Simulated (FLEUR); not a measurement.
# E(M) of MnAu, part 2 of 2

Aim: the energy of MnAu as a function of its total spin moment.

FLEUR MaX-R8.1; PBE; all-electron FLAPW, Dirac cores, scalar-relativistic bands.

So far, magnetization (μB): step 2 (unconstrained state) 4.10; step 4 (with continued, fixed moment 3.691 μB a cell) 3.69.

## 5. Moment fixed at 4.614 μB

Input file inp.xml:

```
<?xml version="1.0" encoding="UTF-8" standalone="no"?>
<fleurInput fleurInputVersion="0.39">
   <comment>
      MnAu
   </comment>
   <calculationSetup>
      <cutoffs Kmax="3.6" Gmax="10.8" GmaxXC="10.8" numbands="0"/>
      <scfLoop itmax="90" minDistance="0.00002" maxIterBroyd="15" imix="Anderson" alpha="0.05" precondParam="0.7" spinf="2.0" sdNocoIR="T"/>
      <coreElectrons ctail="T" frcor="F" kcrel="0" coretail_lmax="0"/>
      <xcFunctional name="pbe" relativisticCorrections="F"/>
      <magnetism jspins="2" fixed_moment="4.614"/>
      <soc l_soc="F" theta="0.0" phi="0.0" spav="F"/>
      <expertModes spex="0" secvar="F"/>
      <geometryOptimization l_f="F" forcealpha="1.0" forcemix="BFGS" epsdisp="0.00001" epsforce="0.00001"/>
      <ldaU l_linMix="F" mixParam="0.05" spinf="1.0"/>
   </calculationSetup>
   <cell>
      <bzIntegration valenceElectrons="32.0" mode="hist" fermiSmearingEnergy="0.0055124">
         <kPointListSelection listName="default-1"/>
         <xi:include xmlns:xi="http://www.w3.org/2001/XInclude" href="kpts.xml"> </xi:include>
      </bzIntegration>
      <xi:include xmlns:xi="http://www.w3.org/2001/XInclude" href="sym.xml"> </xi:include>
      <bulkLattice scale="1.0">
         <bravaisMatrix>
            <row-1>    6.0258169366651346     0.0000000000000000     0.0000000000000000</row-1>
            <row-2>    0.0000000000000000     6.0258169366651346     0.0000000000000000</row-2>
            <row-3>    0.0000000000000000     0.0000000000000000     6.2547345799469296</row-3>
         </bravaisMatrix>
      </bulkLattice>
   </cell>
   <atomSpecies>
      <species name="Manganese 3.501" element="Mn" atomicNumber="25">
         <mtSphere radius="2.58" gridPoints="853" logIncrement="0.014"/>
         <atomicCutoffs lmax="6" lnonsphr="6"/>
         <electronConfig flipSpins="F">
            <coreConfig>(1s1/2) (2s1/2) (2p1/2) (2p3/2)</coreConfig>
            <valenceConfig>(3s1/2) (3p1/2) (3p3/2) (4s1/2) (3d3/2) (3d5/2)</valenceConfig>
            <stateOccupation state="(3d3/2)" spinUp="1.2505" spinDown="0.7495"/>
            <stateOccupation state="(3d5/2)" spinUp="3.0" spinDown="0.0"/>
         </electronConfig>
         <energyParameters s="4" p="4" d="3" f="4"/>
         <lo type="SCLO" l="0" n="3" eDeriv="0"/>
         <lo type="SCLO" l="1" n="3" eDeriv="0"/>
      </species>
      <species name="Gold (Au)" element="Au" atomicNumber="79">
         <mtSphere radius="2.58" gridPoints="853" logIncrement="0.016"/>
         <atomicCutoffs lmax="6" lnonsphr="6"/>
         <electronConfig flipSpins="F">
            <coreConfig>(1s1/2) (2s1/2) (2p1/2) (2p3/2) (3s1/2) (3p1/2) (3p3/2) (4s1/2) (3d3/2) (3d5/2) (4p1/2) (4p3/2) (5s1/2) (4d3/2) (4d5/2) (4f5/2) (4f7/2)</coreConfig>
            <valenceConfig>(5p1/2) (5p3/2) (6s1/2) (5d3/2) (5d5/2)</valenceConfig>
            <stateOccupation state="(6s1/2)" spinUp="0.500000" spinDown="0.500000"/>
         </electronConfig>
         <energyParameters s="6" p="6" d="5" f="5"/>
         <lo type="SCLO" l="1" n="5" eDeriv="0"/>
      </species>
   </atomSpecies>
   <atomGroups>
      <atomGroup species="Manganese 3.501">
         <relPos label="                   1">1.000/2.000 1.000/2.000 1.000/2.000</relPos>
         <force calculate="T" relaxXYZ="TTT"/>
      </atomGroup>
      <atomGroup species="Gold (Au)">
         <relPos label="                   2">.0000000000 .0000000000 .0000000000</relPos>
         <force calculate="T" relaxXYZ="TTT"/>
      </atomGroup>
   </atomGroups>
   <output dos="F" band="F" slice="F">
      <bandDOS minEnergy="-.5*Htr" maxEnergy="0.5*Htr" sigma="0.015" storeEVData="T"/>
      <plotting iplot="0" polar="F">
         <plot TwoD="T" vec1="  1.0  0.0  0.0" vec2="  0.0  1.0  0.0" vec3="  0.0  0.0  1.0" zero="  0.0  0.0  0.0" file="plot"/>
      </plotting>
      <moessbauerParams electricFieldGradient="F" isomerShift="F" coreHyperfine="F" valenceHyperfine="F"/>
   </output>
</fleurInput>
```

The run is started by

```
> OMP_NUM_THREADS=1 mpirun -n 4 fleur_MPI > fleur.log
```

Output:

```text
[banner, memory and clock lines left out]
Welcome to FLEUR        (www.flapw.de)
      MaX-Release 8.1          (www.max-centre.eu)

 ========== k-point set info ==========
 Selected k-point list: default-1
 k-point list type: mesh
 0 x 0 x 0
 Number of k points: 76

 [... set-up left out ...]
 Iteration:     1   Distance:       4.27143710 me/bohr^3
 Iteration:     2   Distance:       4.07963771 me/bohr^3
 Iteration:     3   Distance:       1.29256128 me/bohr^3
 Iteration:     4   Distance:       0.26000180 me/bohr^3
 Iteration:     5   Distance:       0.26916774 me/bohr^3
[...]
<sumOfEigenvalues value="   -12388.4045623104">
               <coreElectrons value="-12367.3243475851"/>
               <valenceElectrons value="-21.0802147253"/>
            </sumOfEigenvalues>
         [... left out ...]
            <freeEnergy value="-20206.5771120312"/>
            <extrapolationTo0K value="-20206.5756438813"/>
         </totalEnergy>
         <densityConvergence units="me/bohr^3">
            <chargeDensity spin="1" distance="0.0000026892"/>
            <chargeDensity spin="2" distance="0.0000077153"/>
            <overallChargeDensity distance="0.0000080045"/>
            <spinDensity distance="0.0000083333"/>
         </densityConvergence>
      </iteration>
```

The job ended after 6.8 s (4 MPI ranks of AMD EPYC 9R45, shared host; peak memory 0.23 GiB; 26 s of CPU time).

This step gave:

| Item | Value |
| --- | --- |
| magnetization | 4.614 μB |

Its energy lies +112.8 meV a cell from the free run's.

## 6. Moment fixed at 2.768 μB

inp.xml: that of step 5 with these lines changed.

```diff
@@ -10,3 +10,3 @@
       <xcFunctional name="pbe" relativisticCorrections="F"/>
-      <magnetism jspins="2" fixed_moment="4.614"/>
+      <magnetism jspins="2" fixed_moment="2.768"/>
       <soc l_soc="F" theta="0.0" phi="0.0" spav="F"/>
```

Output:

```text
[banner, memory and clock lines left out]
Welcome to FLEUR        (www.flapw.de)
      MaX-Release 8.1          (www.max-centre.eu)

 ========== k-point set info ==========
 Selected k-point list: default-1
 k-point list type: mesh
 0 x 0 x 0
 Number of k points: 76

 [... set-up left out ...]
 Iteration:     1   Distance:      15.43457756 me/bohr^3
 Iteration:     2   Distance:      14.78558760 me/bohr^3
 Iteration:     3   Distance:       2.59864158 me/bohr^3
 Iteration:     4   Distance:       1.37862522 me/bohr^3
 Iteration:     5   Distance:       1.40145530 me/bohr^3
[...]
<sumOfEigenvalues value="   -12389.0660265366">
               <coreElectrons value="-12367.9673531901"/>
               <valenceElectrons value="-21.0986733465"/>
            </sumOfEigenvalues>
         [... left out ...]
            <freeEnergy value="-20206.5606361716"/>
            <extrapolationTo0K value="-20206.5561719931"/>
         </totalEnergy>
         <densityConvergence units="me/bohr^3">
            <chargeDensity spin="1" distance="0.0000043423"/>
            <chargeDensity spin="2" distance="0.0000099109"/>
            <overallChargeDensity distance="0.0000080890"/>
            <spinDensity distance="0.0000129897"/>
         </densityConvergence>
      </iteration>
```

It took 10 s on 4 MPI ranks; peak memory 0.22 GiB; 40 s of CPU time.

This step gave:

| Property | Result |
| --- | --- |
| magnetization | 2.768 μB |

Its energy lies +561.2 meV a cell from the free run's.

## 7. All moments

The other moments were run in the same way.

Energy over the lowest against total spin moment:

| total spin moment (μB a cell) | energy over the lowest (meV a cell) |
| --- | --- |
| 0.00 | 1511 |
| 0.92 | 1378 |
| 1.84 | 1058 |
| 2.77 | 561 |
| 3.69 | 71.9 |
| 4.10 | 0 |
| 4.61 | 113 |
| 5.54 | 1045 |

Table of moment, largest sphere moment by total spin moment:

| total spin moment (μB a cell) | moment, largest sphere moment (μB) |
| --- | --- |
| 0.00 | 0 |
| 0.92 | 1.01 |
| 1.84 | 2.02 |
| 2.77 | 2.95 |
| 3.69 | 3.73 |
| 4.10 | 3.99 |
| 4.61 | 4.27 |
| 5.54 | 4.67 |

## 8. Results

```
moment of the free run     : 4.10 μB a cell
moment of the lowest point : 4.10 μB a cell
energy of the spinless run : 1511 meV a cell over the lowest
```

The lowest point lies 1511 meV a cell under the spinless run, in free energy at a smearing of 0.15 eV. The point at zero is the spinless run. Opposed orders, which also have no total moment, were not run.

[Logs and program files are shortened in this print: banners, set-up blocks, solver, clock and traceback lines can be left out without a mark of their own.]

[Logs are printed without paths, hosts, clocks, repeated set-up lines and the standing remarks that a program may print on its own settings, such as how far it seeks lower states.]

[Hosts, paths, dates, database ids (printed as entryN), source tags and the programs' standing remarks are cut or masked in the printed files.]

[Where a cell is said to come from a database of computed structures, the database is the Materials Project.]
